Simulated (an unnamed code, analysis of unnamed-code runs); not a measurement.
# V_Cl (0) in a 81-atom cell of SrCl2 (Fm-3m), part 2 of 2

How does the lattice of SrCl2 (Fm-3m) respond to V_Cl at charge 0, and which states lie at the filling edge? The model is a cell of 81 host atoms with 1 Cl taken out.

unnamed code; plane-wave PAW DFT, LDA; relaxation and single points of a defect supercell.

So far: Starting point; Geometry, LDA.

## Step 3: Levels and charges at this geometry

Level of this step: plane-wave PAW DFT, LDA; single point of a neutral defect supercell on the structure relaxed with LDA (unnamed code).

This run also reports how far each state near the gap is spread, and the spin density at the nuclei.

Contents of q0_M1.point/input.yaml:

```yaml
crystal:
  checkpoint: "../q0_M1.relax_smeared.run"
  host: checkpoint
basis:
  ecutwfc: 420
  xc_grid: 2
hamiltonian:
  xc: lda
kpoints:
  mp_grid: { grid: [1, 1, 1] }
magnetization:
  spin_polarized: true
  initial_magnetization: 1
  spin_locking: { lock_magnetization: hard }
scf:
  occupations: { method: fermi_dirac, width: 0.01 }
  max_iter: 100
output:
  forces: true
  eigenvalues: true
  charged_corrections:
    epsilon: 3.02
    static_epsilon: 7.8
    defect_position: [0.25, 0.583333, 0.583333]
  eigenstates: { localisation: true }
  populations: true
  efg: {}
  band_densities: [{ bands: [v1, v1] }, { bands: [c1, c1] }]
  write_density: true
  write_potential: true
  volumetric_format: npy
checkpoint:
  write: "../q0_M1.point.run"
  compress: false
  write_wavefunctions: false
  write_every: 100000
```

The run is started by

```
> dft run input.yaml --threads 4 --pin off --max-ram 7536MiB --backend cpu --events-out ev --progress --plain --runs-dir out
```

Numbers of over 12 decimals in the logs are rounded to 6 here.

Log:

```text
[...]
crystal.checkpoint: the structure is that of <dir>, a `relax` run, at its step 4: its result, under lda at a charge of 0 e; 80 atoms read, 0 with a starting moment; no density is read with it (checkpoint.read); crystal.structure_sha256 for this input is
Sr: output.efg is read without spin–orbit coupling, which moves field gradients at and beside such atoms by some per cent and up to a factor of two; PAW files take it under magnetization.noncollinear and magnetization.spin_orbit
[...]
Crystal: 80 atoms, lattice volume = 2124.212 Å³
Basis set: ecut = 420 eV, 41391 PW (Γ), exchange–correlation on 200×200×200 points (8 copies of the dense FFT grid, shifted against one another)
Bands: 401, of which v1, the nominal top of the filled ones, is band 321 counted from 1 (320 counted from 0)
Symmetry: 1 space group operations
[...]
k-points: 1
[...]
Starting moments: Σ|m| = 1 μB on 80 of 80 sites
[...]
SCF iter   1: F=—  HF=-148570.611695 eV  |F-HF|=—  |Δ(HF+E_count)|=         —  Δρ=2.29e-2 (↑2.29e-2 ↓2.29e-2)  dr2=8.82e1  dr2_m=3.01e-2  M=1.000 μB ∫|m|=1.025 μB  β_m=0.30  ethr=3.10e-3  ⟨swp⟩=14.0  Hψ=5640  notcnv=0
[...]
SCF iter   9: F=-148533.970897 eV  HF=-148533.970897 eV  |F-HF|=8.79e-9  |Δ(HF+E_count)|=   7.55e-7  Δρ=7.94e-7 (↑6.80e-7 ↓7.94e-7)  dr2=5.54e-8  dr2_m=4.96e-10  M=1.000 μB ∫|m|=1.022 μB  ethr=1.56e-11  ⟨swp⟩=23.0  Hψ=8291  notcnv=0
SCF 1 converged in 9 iterations: F = -148533.970897 eV  dr2 = 5.54e-8
[...]
SCF converged after 9 iterations
Stability checked in part: among states of this total moment the steps that led to this state did not find it unstable. No probe was made; neither looks for a lower state of another moment (fixed_total_moment; see scf.lower_state_search)
Magnetization: 1.0000 μB (321.0000 up, 320.0000 down)
Absolute magnetization: 1.0210 μB (∫|ρ↑−ρ↓|, with the PAW one-centre terms)
[...]
Per-site moments (μB) at R_I (Å): [(0.000519617, 1.210983), (0.000262793, 1.215094), (0.000107557, 1.215345), [... 77 left out ...]
Free energy (F): -148533.970897 eV
[...]
Internal energy: -148533.970897 eV  (E = F + TS)
E sigma→0 (E₀):  -148533.970897 eV
Fermi energy:    7.976965 (↑ 8.272098, ↓ 5.793802) eV
[...]
--- Forces (eV/Å), atoms counted from 1 ---
  atom   1  Sr     0.00092584    -0.00275674     0.00086562
  atom   2  Cl    -0.00144902    -0.00158735    -0.00195333
  [... 14 atoms left out ...]
  atom  17  Cl     0.00038082    -0.00132817     0.00227750
  [... 5 atoms left out ...]
  atom  23  Cl    -0.00213060     0.00148445    -0.00133793
  atom  24  Sr     0.00321407     0.00121835    -0.00187251
  [... 1 atom left out ...]
  atom  26  Cl    -0.00073581    -0.00099989    -0.00145979
  [... 14 atoms left out ...]
  atom  41  Cl     0.00057075    -0.00057319    -0.00068767
  atom  42  Sr     0.00000577     0.00140395    -0.00184051
  [... 1 atom left out ...]
  atom  44  Cl     0.00062606     0.00353007    -0.00093545
  [... 3 atoms left out ...]
  atom  48  Sr    -0.00030675     0.00004923     0.00072276
  [... 1 atom left out ...]
  atom  50  Cl     0.00098254    -0.00024542     0.00241439
  atom  51  Sr    -0.00434140    -0.00094222    -0.00211645
  [... 29 atoms left out ...]
  max |Σ_I F_I| component: 1.38e-6 eV/Å
--- PAW observables at the nuclei: V_zz in 10²¹ V/m², potentials from the cell's mean, atoms counted from 1 ---
  [... 32 lines on atoms farther from the defect left out ...]
  atom  17  Cl V_zz =    +1.028444   η = 0.0464   by run symmetry: allowed
            electrostatic potential = -1775.540768 V   contact ρ = 23904.531886 e/Å³   contact ρ_s (e/Å³): all electrons +0.464244, valence +0.458723
  [... 10 lines on atoms farther from the defect left out ...]
  atom  23  Cl V_zz =    +1.027863   η = 0.0396   by run symmetry: allowed
[...]
atom  24  Sr V_zz =    +2.385341   η = 0.0111   by run symmetry: allowed
[...]
atom  26  Cl V_zz =    +1.011051   η = 0.0395   by run symmetry: allowed
[...]
atom  41  Cl V_zz =    +1.025872   η = 0.0383   by run symmetry: allowed
[...]
atom  42  Sr V_zz =    +2.384463   η = 0.0077   by run symmetry: allowed
[...]
atom  44  Cl V_zz =    +1.023557   η = 0.0371   by run symmetry: allowed
[...]
atom  48  Sr V_zz =    +2.393721   η = 0.0075   by run symmetry: allowed
[...]
atom  50  Cl V_zz =    +1.023962   η = 0.0305   by run symmetry: allowed
[...]
atom  51  Sr V_zz =    +2.370704   η = 0.0117   by run symmetry: allowed
[...]
--- Band table (eV) ---
[...]
--- Löwdin populations: 80 sites ---
  site symbol       q [e]    m [muB]
     0     Sr      8.3743     0.0040
     1     Cl      7.7020     0.0002
  [... 14 atoms left out ...]
    16     Cl      7.7041     0.0086
  [... 5 atoms left out ...]
    22     Cl      7.7041     0.0086
    23     Sr      8.4536     0.1114
  [... 1 atom left out ...]
    25     Cl      7.7041     0.0086
  [... 14 atoms left out ...]
    40     Cl      7.7041     0.0086
    41     Sr      8.4529     0.1106
  [... 1 atom left out ...]
    43     Cl      7.7042     0.0085
  [... 3 atoms left out ...]
    47     Sr      8.4530     0.1108
  [... 1 atom left out ...]
    49     Cl      7.7041     0.0086
    50     Sr      8.4521     0.1096
  [... 29 atoms left out ...]
  spilling = 0.009895 (of n_electrons = 641.000000)
--- Band densities, each state counted as filled ---
  window                                       electrons  max residual (eV)  cut levels
  bands: [v1, v1]                    1.000000 + 1.000000             1.8e-4           0
  bands: [c1, c1]                    1.000000 + 1.000000             3.4e-4           0
```

It took 80 s on 4 threads of Intel Xeon Platinum 8488C (Sapphire Rapids), shared host; peak memory 4.3 GiB.

In the SCF lines HF is the Harris–Foulkes energy and dr2 the Hartree energy of the density residual, in eV; the loop may stop once dr2 is under the threshold and the program's other checks hold. Hψ counts applications of the Hamiltonian.

From eigenstates.tsv, first k-point; energies on the run's zero. The participation number counts the atoms that a state is spread over, of 80; bands count from 0.

```
spin  band  energy (eV)  occupation  participation  largest share on  share
down   314        3.309        1.00           47.9              Cl55   0.04
down   315        3.309        1.00           38.6              Cl58   0.06
down   316        3.310        1.00           34.5              Cl49   0.06
down   317        3.310        1.00           42.3              Cl37   0.04
down   318        3.311        1.00           31.3              Cl64   0.05
down   319        3.311        1.00           31.2              Cl64   0.04
down   320        8.258        0.00           19.9              Sr24   0.10
down   321        8.928        0.00           62.8              Sr45   0.03
down   322        8.990        0.00           58.5              Sr45   0.04
down   323        8.990        0.00           58.6              Sr13   0.04
down   324        8.999        0.00           58.8               Sr1   0.03
  up   315        3.308        1.00           41.4              Cl58   0.06
  up   316        3.308        1.00           36.6               Cl2   0.06
  up   317        3.308        1.00           39.8              Cl64   0.05
  up   318        3.310        1.00           31.3              Cl64   0.04
  up   319        3.310        1.00           31.2              Cl64   0.04
  up   320        7.696        1.00           11.5              Sr24   0.13
  up   321        8.848        0.00           76.2              Sr24   0.02
  up   322        8.972        0.00           56.1              Sr24   0.04
  up   323        8.973        0.00           55.4              Sr24   0.05
  up   324        8.973        0.00           56.7              Sr51   0.04
  up   325        8.986        0.00           59.2              Sr45   0.04
```

Under LDA at the zone centre alone, the highest filled state is spin up, spread over 11 of 80 atoms, and the lowest empty one, 0.56 eV above it, is spin down, spread over 20 of 80 atoms.

Löwdin populations of the atoms near the centre, and their excess over far atoms of the same element, which can also hold differences between inequivalent host sites (the log counts sites from 0):

```
atom  distance from the centre (Å)  electrons  excess
Sr24                          2.95      8.454   0.081
Sr48                          2.95      8.453   0.080
Sr51                          2.95      8.452   0.079
Sr42                          2.95      8.453   0.080
Cl26                          3.34      7.704   0.002
Cl50                          3.34      7.704   0.002
Cl44                          3.34      7.704   0.002
Cl23                          3.34      7.704   0.002
```

The atoms' spheres hold 0.19 of the 1 μB, none over 0.03 μB.

Contact couplings A = (2/3) μ0 ge μB gN μN ρs / (2S h), for each element's most abundant magnetic isotope:

```
atom  isotope  distance from the centre (Å)  contact spin density (e/Å³)  A (MHz)
Sr24     87Sr                          2.95                         1.33    -38.4
Sr48     87Sr                          2.95                         1.32    -38.0
Sr42     87Sr                          2.95                         1.32    -37.9
Sr51     87Sr                          2.95                         1.30    -37.4
Cl23     35Cl                          3.34                        0.465     30.2
Cl41     35Cl                          3.35                        0.465     30.2
Cl50     35Cl                          3.34                        0.464     30.2
Cl44     35Cl                          3.34                        0.464     30.2
Cl17     35Cl                          3.35                        0.464     30.2
Cl26     35Cl                          3.34                        0.464     30.2
```

Spin density in the ac plane at fractional y = 0.583, through the centre, with atoms of Cl within 0.45 Å of it.

Ten even steps from '0' (-0.01 × 1e-2 e/Å³) to '9' (3.44 × 1e-2 e/Å³), each cell a mean:
```
00000000000000000000000000000000000000000
00000000000000000000000000000000000000000
00000000000000000000000000000000000000000
00000000000000000000000000000000000000000
00000000000000000000000000000000000000000
00000111100000000000000000000000000000000
00012233322100000000000000000000000000000
00013455655431000000000000000000000000000
00013578888875310000000000000000000000000
00002468999987531000000000000000000000000
00001235789997542100000000000000000000000
00000013467887542100000000000000000000000
00000001134566532100000000000000000000000
00000000011233321100000000000000000000000
00000000000000000000000000000000000000000
00000000000000000000000000000000000000000
00000000000000000000000000000000000000000
00000000000000000000000000000000000000000
00000000000000000000000000000000000000000
00000000000000000000000000000000000000000
00000000000000000000000000000000000000000
00000000000000000000000000000000000000000
00000000000000000000000000000000000000000
00000000000000000000000000000000000000000
```
Columns run along a (14.4 Å), rows up along c (14.4 Å). Atoms in or near the plane, at fractional coordinates: Cl at (0.25, 0.25), Cl at (0.25, 0.92), Cl at (0.58, 0.25), Cl at (0.58, 0.58), Cl at (0.58, 0.92), Cl at (0.92, 0.25), Cl at (0.92, 0.58), Cl at (0.92, 0.92).

Electrostatic potential energy in the ac plane at fractional y = 0.583, through the centre, with atoms of Cl within 0.45 Å of it. With pseudopotentials it is smooth inside the atoms' cores, unlike the true potential.

Values in eV, 13 rows by 16 columns, each cell a mean:
```
  4   4   6 -22 -14   5   3   6 -11 -23   3   3   5   0 -27  -4
  8   9   9  -6 -26   3   9   9   3 -25  -7   9   9   8 -17 -19
  7  10  10   9   7   7   9  10  10   8   6   8  10  10   8   6
 -3   5   9   9   5  -2   2   8  10   7   0  -1   7  10   8   3
  0   2   8  10   9   3   0   6  -4  -7   4   0   5   3 -11   3
  8   8   9  10  10  10   8   8  -5 -37  -8   8   8   5 -31 -22
  8  10  10  10   9   9  10  10  10   4   4   9  10  10   7   2
  1   7  10   9   5   1   5   9  10   7   2   3   8  10   8   3
 -3   2   7   3   5  -1  -1   7   4   4   2  -4   5   6   3   4
  7   6   7 -27 -28   5   6   7 -12 -36  -2   6   7   1 -36 -15
  8  10  10   4 -12   5  10  10   8  -9  -2   9  10  10  -2  -8
  5   9  10   9   6   4   7  10  10   7   4   6   9  10   8   5
 -5   3   8   8   6  -3  -1   8   9   7   0  -3   6   9   8   3
```
Columns run along a (14.4 Å; values clipped at the 3rd and 97th percentile), rows up along c (14.4 Å). Atoms in or near the plane, at fractional coordinates: Cl at (0.25, 0.25), Cl at (0.25, 0.92), Cl at (0.58, 0.25), Cl at (0.58, 0.58), Cl at (0.58, 0.92), Cl at (0.92, 0.25), Cl at (0.92, 0.58), Cl at (0.92, 0.92).

Valence density in the ac plane at fractional y = 0.583, through the centre, with atoms of Cl within 0.45 Å of it. It is the smooth field of the valence electrons, not physical close to the nuclei.

Ten even steps from '0' (0.0 e/Å³) to '9' (1.7 e/Å³), each cell a mean:
```
01100013676310011000247752100110012577420
00000013885862000000159668410000002794773
10000001377894100000015879720000000268895
10000000013542100000000245420000000013453
00000000000000000000000000100000000000000
00000000000000000000000000000000000000000
22100000000001220000000000122100000000001
23210000000001232000011100013210001111001
01100000000000011000147752100110012576420
00000000000000000000149668410000002695773
10000000000000000000015879720000000267895
10000000000000000000000245420000000013453
00000000000000000000000000100000000000000
00000000000000000000000000000000000000000
22100000000001220000000000122100000000001
23210001110001232000011100013310001111001
01100013676310011000147752100110012576420
00000013885862000000159668410000002695773
10000001377894100000015879720000000267895
10000000013542100000000245420000000013453
00000000000010000000000000100000000000000
00000000000000000000000000000000000000000
22100000000001220000000000122100000000001
23210001110001232000011100013310001111001
```
Columns run along a (14.4 Å), rows up along c (14.4 Å). Atoms in or near the plane, at fractional coordinates: Cl at (0.25, 0.25), Cl at (0.25, 0.92), Cl at (0.58, 0.25), Cl at (0.58, 0.58), Cl at (0.58, 0.92), Cl at (0.92, 0.25), Cl at (0.92, 0.58), Cl at (0.92, 0.92).

From the caveats of place-levels on the LDA run of this state at the zone centre alone, each cut to its opening words:

- charge 0 (1 μB): its only k-point is the zone centre, where a defect's energies can be off by tenths of an eV or more

## Step 4: Summary of results

| Item | Value |
| --- | --- |
| charge | 0 |
| total moment | 1.00 μB, locked in the input |
| energy gained in the first finished relaxation of this state as set up | 0.39 eV, from the randomly displaced start |
| largest displacement from the ideal sites | 0.06 Å |
| atoms nearest to the centre | Sr 2.95, Sr 2.95, Sr 2.95, Sr 2.95, Cl 3.34, Cl 3.34, Cl 3.34, Cl 3.34, Cl 3.35, Cl 3.35 Å |
| highest filled state at the first k-point | spin up, spread over 11 of 80 atoms |
| lowest empty state at the first k-point | 0.56 eV above it, spin down, spread over 20 of 80 atoms |
| largest contact hyperfine coupling | -38 MHz (87Sr, Sr24) |

In words: At charge 0 the cell relaxes by 0.39 eV from its start (a figure that depends in part on that start) in its first finished relaxation; after the last one (LDA) atoms stand up to 0.06 Å from the ideal sites; at the first k-point the highest filled state is spread over 11 of 80 atoms and the lowest empty one lies 0.56 eV above it. place-levels (LDA) holds charge 0 at 1 μB, and puts (+1/0) at 4.29 eV above the valence top, with a gap of 5.10 eV. The energy fell by 0.394 eV from the randomly displaced start; against the sites as typed, Cl44 ends farthest off, by 0.06 Å, once the mean shift is taken out. Limits: LDA makes the gap too small and tends to spread out bound carriers.

[Logs are printed without paths, hosts, clocks, repeated set-up lines and the standing remarks that a program may print on its own settings, such as how far it seeks lower states.]

[Hosts, paths, dates, database ids (printed as entryN), source tags and the programs' standing remarks are cut or masked in the printed files.]

[A defect's name tells the site on which it was built; relaxed atoms can leave that site.]

[For some hosts the program warned that the k-mesh of the response run may be too coarse for force constants and the static dielectric constant; such warnings are not shown here.]
